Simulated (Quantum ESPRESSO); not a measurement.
# Bilayer T-SnO2: surface electronic structure

Wanted: the bands by layer, the work function or ionisation potential, and valence spectra of bilayer T-SnO2.

Method: DFT, PBEsol, plane waves, ultrasoft GBRV pseudopotentials, scalar-relativistic, in the first sound run; inputs show where later runs differ, in Quantum ESPRESSO 7.5.

Report form: the programs' logs are mostly left out.

## Step 1: The structure

The structure is trigonal, space group R-3m (No. 166). Conventional cell: a = 3.234 Å, b = 3.234 Å, c = 14.402 Å, α = 90.00°, β = 90.00°, γ = 120.00°. Nearest to Sn lie 6 O at 2.13 Å. O has 3 Sn at 2.13 Å nearest. Farther neighbours and most contacts between anions are not listed.

Structure file:

```cif
data_structure
_symmetry_space_group_name_H-M 'P 1'
_symmetry_Int_Tables_number 1
_cell_length_a 5.1510
_cell_length_b 5.1510
_cell_length_c 5.1510
_cell_angle_alpha 36.594
_cell_angle_beta 36.594
_cell_angle_gamma 36.594
_cell_volume 43.49
loop_
_atom_site_label
_atom_site_type_symbol
_atom_site_fract_x
_atom_site_fract_y
_atom_site_fract_z
_atom_site_occupancy
Sn1 Sn 0.50000 0.50000 0.50000 1
O2 O 0.76283 0.76283 0.76283 1
O3 O 0.23717 0.23717 0.23717 1
```

## Step 2: The crystal that the slab is cut from

The crystal itself, as given and without relaxation, is the reference for what the surface changes.

scf.in

```
&control
  calculation = 'scf'
  prefix = 'pes'
  outdir = './tmp'
  pseudo_dir = './pp'
  tprnfor = .true.
  tstress = .true.
/
&system
  ibrav = 0
  nat = 3
  ntyp = 2
  ecutwfc = 40.0
  ecutrho = 200.0
  occupations = 'smearing'
  nbnd = 17
  smearing = 'fd'
  degauss = 0.00147
/
&electrons
  conv_thr = 3e-09
  mixing_beta = 0.5
  electron_maxstep = 120
/
ATOMIC_SPECIES
Sn 118.7100 sn_pbesol_v1.4.uspp.F.UPF
O 15.9990 o_pbesol_v1.2.uspp.F.UPF
CELL_PARAMETERS angstrom
 1.617093075 0.933629122 4.800592584
 -1.617093075 0.933629122 4.800592584
 0.000000000 -1.867258245 4.800592584
ATOMIC_POSITIONS crystal
Sn 0.500000000 0.500000000 0.500000000
O 0.762830000 0.762830000 0.762830000
O 0.237170000 0.237170000 0.237170000
K_POINTS automatic
8 8 8 0 0 0
```

Run with:

```console
$ OMP_NUM_THREADS=1 mpirun -n 8 pw.x -nk 8 -in scf.in > scf.out
```

The job ended after 6.5 s (8 MPI ranks of Arm Neoverse V2, shared host).

This step gave:

```yaml
free_energy: -3039.6760 eV
fermi_energy: 7.256 eV
pressure: -4.936 GPa
gap_on_the_k_mesh: 1.867 eV
```

At this lattice the functional leaves a pressure of -4.9 GPa, which narrows the bands against the functional's own equilibrium.

The run ends at a pressure of -4.94 GPa, with forces up to 0.37 eV/Å.

## Step 3: Relaxation

System of this step: SnO2. The cell holds 6 atoms: 4 O and 2 Sn. Cell: a = 3.234 Å, b = 3.234 Å, c = 21.831 Å, α = 90.0°, β = 90.0°, γ = 120.0°. It derives from SnO2. How the cell was made: sheets cut from a layered crystal; 2 sheets. Regions: L1, 1 atom (1 O); L2, 1 atom (1 Sn); L3, 1 atom (1 O); mid, 1 atom (1 O); rest, 2 atoms (1 Sn and 1 O). Vacuum lies along c.

The cut or typed positions aren't at rest, and spectra shift with geometry, so the relaxation comes first. A dispersion term is on, which sets the spacing of the sheets.

relax.in

```
&control
  calculation = 'relax'
  prefix = 'pes'
  outdir = './tmp'
  pseudo_dir = './pp'
  tprnfor = .true.
  nstep = 45
  forc_conv_thr = 0.00117
/
&system
  ibrav = 0
  nat = 6
  ntyp = 2
  ecutwfc = 40.0
  ecutrho = 200.0
  occupations = 'smearing'
  nbnd = 34
  smearing = 'fd'
  degauss = 0.00147
  vdw_corr = 'dft-d3'
  dftd3_version = 4
/
&electrons
  conv_thr = 6e-09
  mixing_beta = 0.3
  electron_maxstep = 120
  mixing_mode = 'local-TF'
/
&ions
/
ATOMIC_SPECIES
O 15.9990 o_pbesol_v1.2.uspp.F.UPF
Sn 118.7100 sn_pbesol_v1.4.uspp.F.UPF
CELL_PARAMETERS angstrom
 3.234186150 0.000000000 0.000000000
 -1.617093075 2.800887367 0.000000000
 0.000000000 0.000000000 21.831339259
ATOMIC_POSITIONS crystal
O 0.666666667 0.333333333 0.656457173
Sn 0.000000000 1.000000000 0.609947276
O 0.333333333 0.666666667 0.563437380
O 0.000000000 0.000000000 0.436562620
Sn 0.333333333 0.666666667 0.390052724
O 0.666666667 0.333333333 0.343542827
K_POINTS automatic
6 6 1 0 0 0
```

Run with:

```console
$ OMP_NUM_THREADS=1 mpirun -n 8 pw.x -nk 4 -in relax.in > relax.out
```

Run time: 3 min. Hardware: 8 MPI ranks; 24 min of CPU time.

The steps of the relaxation:

| step | energy less that of the first step (eV) | largest force (eV/Å) |
| --- | --- | --- |
| 1 | 0.0000 | 0.3744 |
| 2 | -0.0101 | 0.3075 |
| 3 | -0.0171 | 0.2195 |
| 4 | -0.0220 | 0.0874 |
| 5 | -0.0227 | 0.0684 |
| 6 | -0.0232 | 0.0839 |
| 7 | -0.0238 | 0.0948 |
| 8 | -0.0249 | 0.1067 |
| 9 | -0.0267 | 0.1210 |
| 10 | -0.0294 | 0.1381 |
| 11 | -0.0335 | 0.1595 |
| 12 | -0.0397 | 0.1862 |
| 13 | -0.0489 | 0.2187 |
| 14 | -0.0617 | 0.2554 |
| 15 | -0.0759 | 0.3367 |
| 16 | -0.0804 | 0.3547 |
| 17 | -0.0843 | 0.2855 |
| 18 | -0.0914 | 0.1202 |
| 19 | -0.0930 | 0.0297 |
| 20 | -0.0931 | 0.0076 |

The atoms that moved most (Å):

| atom | dx | dy | dz | length |
| --- | --- | --- | --- | --- |
| O1 | 0.000 | 0.000 | -0.365 | 0.365 |
| O6 | 0.000 | 0.000 | 0.365 | 0.365 |
| Sn5 | 0.000 | 0.000 | 0.337 | 0.337 |
| Sn2 | 0.000 | 0.000 | -0.337 | 0.337 |
| O3 | 0.000 | 0.000 | -0.292 | 0.292 |
| O4 | 0.000 | 0.000 | 0.292 | 0.292 |

The relaxed structure:

```xyz
6
Lattice="3.2342 0.0000 0.0000 -1.6171 2.8009 0.0000 0.0000 0.0000 21.8313" Properties=species:S:1:pos:R:3
O     1.6171    0.9336   13.9664
Sn   -1.6171    2.8009   12.9790
O     0.0000    1.8673   12.0089
O     0.0000    0.0000    9.8225
Sn    0.0000    1.8673    8.8524
O     1.6171    0.9336    7.8649
```

A gap read on the k-mesh alone can miss the band edges.

Numbers from this step:

- free energy: -6080.1008 eV
- Fermi energy: -1.140 eV
- gap on the k-mesh: 2.105 eV

The relaxation ends 16 meV an atom lower, with a largest force of 0.0076 eV/Å.

## Step 4: Self-consistent run

The self-consistent run comes first.

scf.in

```
&control
  calculation = 'scf'
  prefix = 'pes'
  outdir = './tmp'
  pseudo_dir = './pp'
  tprnfor = .true.
/
&system
  ibrav = 0
  nat = 6
  ntyp = 2
  ecutwfc = 40.0
  ecutrho = 200.0
  occupations = 'smearing'
  nbnd = 34
  smearing = 'fd'
  degauss = 0.00147
/
&electrons
  conv_thr = 6e-09
  mixing_beta = 0.3
  electron_maxstep = 120
  mixing_mode = 'local-TF'
/
ATOMIC_SPECIES
O 15.9990 o_pbesol_v1.2.uspp.F.UPF
Sn 118.7100 sn_pbesol_v1.4.uspp.F.UPF
CELL_PARAMETERS angstrom
 3.234186100 0.000000000 0.000000000
 -1.617093050 2.800886020 0.000000000
 0.000000000 0.000000000 21.831338350
ATOMIC_POSITIONS crystal
O 0.666666670 0.333333330 0.639743120
Sn 0.000000000 1.000000000 0.594510610
O 0.333333330 0.666666670 0.550075390
O 0.000000000 0.000000000 0.449924610
Sn 0.333333330 0.666666670 0.405489390
O 0.666666670 0.333333330 0.360256880
K_POINTS automatic
12 12 1 0 0 0
```

Run with:

```console
$ OMP_NUM_THREADS=1 mpirun -n 8 pw.x -nk 8 -in scf.in > scf.out
```

The job ended after 29 s (8 MPI ranks).

This step gave:

```yaml
free_energy: -6079.3448 eV
gap_on_the_k_mesh: 2.106 eV
```

## Step 5: Planar potential and vacuum level

pp.x writes the bare plus Hartree potential and average.x takes its planar mean, whose flat part in the vacuum is the vacuum level.

pp.in

```
&inputpp
  prefix = 'pes'
  outdir = './tmp'
  filplot = 'v.dat'
  plot_num = 11
/
```

average.in

```
1
v.dat
1.0
400
3
3.779
```

Run with:

```console
$ OMP_NUM_THREADS=1 pp.x -in pp.in > pp.out
$ OMP_NUM_THREADS=1 average.x < average.in > average.out
```

Run time: 1.7 s. Hardware: 1 MPI rank.

Numbers from this step:

| Property | Result |
| --- | --- |
| ionisation potential, upper face | 8.168 eV |
| upper vacuum level less the lowest empty level (Kohn–Sham affinity) | 6.063 eV |
| ionisation potential, lower face | 8.168 eV |

From the valence-band maximum. Planar mean, electrostatic potential against z:

z (Å), planar mean, electrostatic potential (eV) and a bar from the least value:
```
        0        8.2 ##############################
        1        8.2 ##############################
        2        8.2 ##############################
        3        8.2 ##############################
        4        8.2 ##############################
        5        8.2 ##############################
        6        8.1 ##############################
        7        7.0 #############################
        8       -8.5 #########
        9      -15.0 #
       10       -3.9 ###############
       11        7.1 #############################
       12       -7.1 ###########
       13      -15.5 
       14       -6.4 ############
       15        7.6 #############################
       16        8.1 ##############################
       17        8.2 ##############################
       18        8.2 ##############################
       19        8.2 ##############################
       20        8.2 ##############################
       21        8.2 ##############################
```

## Step 6: Bands by layer

The bands are solved at chosen points on the fixed potential, and their plane-wave coefficients give each state's share by layer.

bands.in, as its differences from scf.in of step 4:

```diff
@@ -1,3 +1,3 @@
 &control
-  calculation = 'scf'
+  calculation = 'bands'
   prefix = 'pes'
@@ -5,3 +5,3 @@
   pseudo_dir = './pp'
-  tprnfor = .true.
+  verbosity = 'high'
 /
@@ -23,2 +23,3 @@
   mixing_mode = 'local-TF'
+  diago_full_acc = .true.
 /
@@ -38,3 +39,12 @@
 O 0.666666670 0.333333330 0.360256880
-K_POINTS automatic
-12 12 1 0 0 0
+K_POINTS crystal
+48
+ 0.33333333 0.33333333 0.00000000 1
+ 0.31666667 0.31666667 0.00000000 1
+ 0.30000000 0.30000000 0.00000000 1
+ 0.28333333 0.28333333 0.00000000 1
+ 0.26666667 0.26666667 0.00000000 1
+ 0.25000000 0.25000000 0.00000000 1
+ ! [... 40 more points ...]
+ 0.36666667 0.26666667 0.00000000 1
+ 0.35000000 0.30000000 0.00000000 1
```

Run with:

```console
$ OMP_NUM_THREADS=1 mpirun -n 8 pw.x -nk 8 -in bands.in > bands.out
```

The job ended after 24 s (8 MPI ranks; 3.1 min of CPU time).

A(k,E), total over k along the path and E. Zero: valence-band maximum.

Ten even steps from '_' (0.04 eV⁻¹) to '@' (6.75 eV⁻¹), each cell a mean:
```
____________..::..______________..::::______________________
______________..::..__________..::..________________________
________________..................__________________________
__________________....______....____________________________
______________________........______________________________
____________________________________________________________
____________________________________________________________
____________________________________________________________
..::::::::::::..........__........................::::::::..
**++++======--------------------======++++============++++**
....::::::::--==++****##%%##**++==================--::::....
______..::--========++%%@@@@**==--::::....::::::::::..______
____..::--::....::==**==::--++++==--::::..........::::..____
::::--......::--==--..______..--====--::..__________..::::::
::::..::::::::--::..__________..::::--------::::::......::::
======--::::::::____..::::::..____..::::::..::::::------====
====----::::..__..--::......::--..__..::::::::::::::--======
__........____..::..____________::::____....::::::::....____
____________::::__________________..::..____________________
________..::..______________________..::..__________________
____..::::..__________________________..::::::..........____
----::..__________________________________..::::::::::------
```
Columns: k along the path (Å⁻¹) from 0 to 3.06; rows upwards: E (eV) from -6.92 to 4.63.

A(k,E), top over k along the path and E. Zero: valence-band maximum.

Ten even steps from '_' (0.01 eV⁻¹) to '@' (1.73 eV⁻¹), each cell a mean:
```
____________..--..______________..::::..____________________
______________..::::__________..::..________________________
________________..::........::....__________________________
__________________..............____________________________
____________________..::..::..______________________________
________________________..__________________________________
____________________________________________________________
____________________________________________________________
::::::::::::::::........................::::::::::::::::::::
****++++++========------------====++++++++++++++++++++******
....::::::----==****##@@@@@@##**++++++++++++++++==----::....
______..::==++++==++**@@@@@@##++--::::::::::::--::::::______
____..----::..::--++**--::--++**++--::::::........::::::____
::----::..::----==--..______..::====--::..__________..::--::
--::..::--------::..____________::----------::::::......::--
==++==----::--::____..::----::..__..::--::::::::::--========
++==------::..__..----::..::----::__..::----::::::::--====++
__........____::--..__________..--::..__..::::::::::::....__
__________..::::__________________::--..____________________
________..--::______________________..--::__________________
__....----..__________________________..::--::::::......____
------..__________________________________..::::::::--------
```
Columns: k along the path (Å⁻¹) from 0 to 3.06; rows upwards: E (eV) from -6.92 to 4.63.

A(k,E), middle over k along the path and E. Zero: valence-band maximum.

Ten even steps from '0' (0.02 eV⁻¹) to '9' (3.30 eV⁻¹), each cell a mean:
```
000000121000000001100000000000
000000001100000111000000000000
000000000111111110000000000000
000000000010001100000000000000
000000000001110000000000000000
000000000000000000000000000000
000000000000000000000000000000
000000000000000000000000000000
111111111110001111111111111111
544333333222222334444433333455
111222334556665443333344332111
000113433348985321111122221000
001221112364345532211110112100
222111123420001333311000001222
211122233100000122223222110112
333222221012221001221112223333
333222101221112210012211123344
001110012100000021000122211100
000000120000000001200000000000
000012100000000000121000000000
001221000000000000002211111000
222100000000000000000112222222
```
Columns: k along the path (Å⁻¹) from 0 to 3.06; rows upwards: E (eV) from -6.92 to 4.63.

Peaks of A(k,E) at the labelled points: for each region the eleven nearest the zero at most, each over 6 % of that point's highest, and the highest may be left out; weight and spread sum the levels within three half widths or 0.3 eV, so near peaks share levels. Peaks of the spectral function, the first 40 of 59 rows:

| point | weight on | E (eV) | A (1/eV) | weight near the peak | rms spread of levels (eV) |
| --- | --- | --- | --- | --- | --- |
| K | total | -6.74 | 3.224 | 2 | 0 |
| K | total | -3.8 | 4.804 | 4 | 0.154 |
| K | total | -2.76 | 3.452 | 2 | 0 |
| K | total | -0.32 | 5.539 | 4 | 0.094 |
| K | top | -6.74 | 0.975 | 0.605 | 0 |
| K | top | -3.8 | 1.539 | 1.154 | 0.127 |
| K | top | -2.76 | 0.981 | 0.567 | 0 |
| K | top | -0.32 | 1.55 | 1.161 | 0.103 |
| K | middle | -6.74 | 1.274 | 0.789 | 0 |
| K | middle | -3.8 | 1.725 | 1.692 | 0.183 |
| K | middle | -2.76 | 1.49 | 0.865 | 0 |
| K | middle | -0.32 | 2.439 | 1.679 | 0.079 |
| Γ | total | -3.82 | 2.102 | 2 | 0.174 |
| Γ | total | -3.52 | 2.127 | 2 | 0.174 |
| Γ | total | -1.36 | 8 | 9 | 0.235 |
| Γ | total | -1 | 7.811 | 9 | 0.235 |
| Γ | total | -0.32 | 2.406 | 1 | 0 |
| Γ | total | 2.12 | 1.717 | 1 | 0 |
| Γ | total | 3.2 | 1.699 | 1 | 0 |
| Γ | top | -3.82 | 0.608 | 0.601 | 0.174 |
| Γ | top | -3.52 | 0.656 | 0.601 | 0.174 |
| Γ | top | -1.34 | 2.071 | 2.461 | 0.22 |
| Γ | top | -1 | 2.48 | 2.461 | 0.22 |
| Γ | top | -0.32 | 0.782 | 0.339 | 0 |
| Γ | top | 2.12 | 0.549 | 0.322 | 0 |
| Γ | top | 3.2 | 0.505 | 0.297 | 0 |
| Γ | middle | -3.82 | 0.886 | 0.798 | 0.174 |
| Γ | middle | -3.54 | 0.815 | 0.798 | 0.174 |
| Γ | middle | -1.42 | 3.978 | 4.078 | 0.238 |
| Γ | middle | -1 | 2.851 | 4.078 | 0.238 |
| Γ | middle | -0.34 | 0.842 | 0.322 | 0 |
| Γ | middle | 2.12 | 0.618 | 0.355 | 0 |
| Γ | middle | 3.2 | 0.69 | 0.406 | 0 |
| M | total | -6.64 | 2.107 | 2 | 0.162 |
| M | total | -6.38 | 2.118 | 2 | 0.162 |
| M | total | -4.58 | 2.13 | 2 | 0.177 |
| M | total | -4.26 | 2.173 | 2 | 0.177 |
| M | total | -3.24 | 2.735 | 2 | 0.099 |
| M | total | -1.54 | 2.114 | 2 | 0.247 |
| M | total | -1.02 | 2.706 | 5 | 0.4 |

[end of part 1 of 2]

[Logs are printed without paths, hosts, clocks, repeated set-up lines and the standing remarks that a program may print on its own settings, such as how far it seeks lower states.]

[Hosts, paths, dates, database ids (printed as entryN), source tags and the programs' standing remarks are cut or masked in the printed files.]

[Maps of the electrostatic potential energy from the unnamed code leave out the sawtooth potential of an applied field or a dipole correction, so their vacuum need not be flat; work functions include it.]
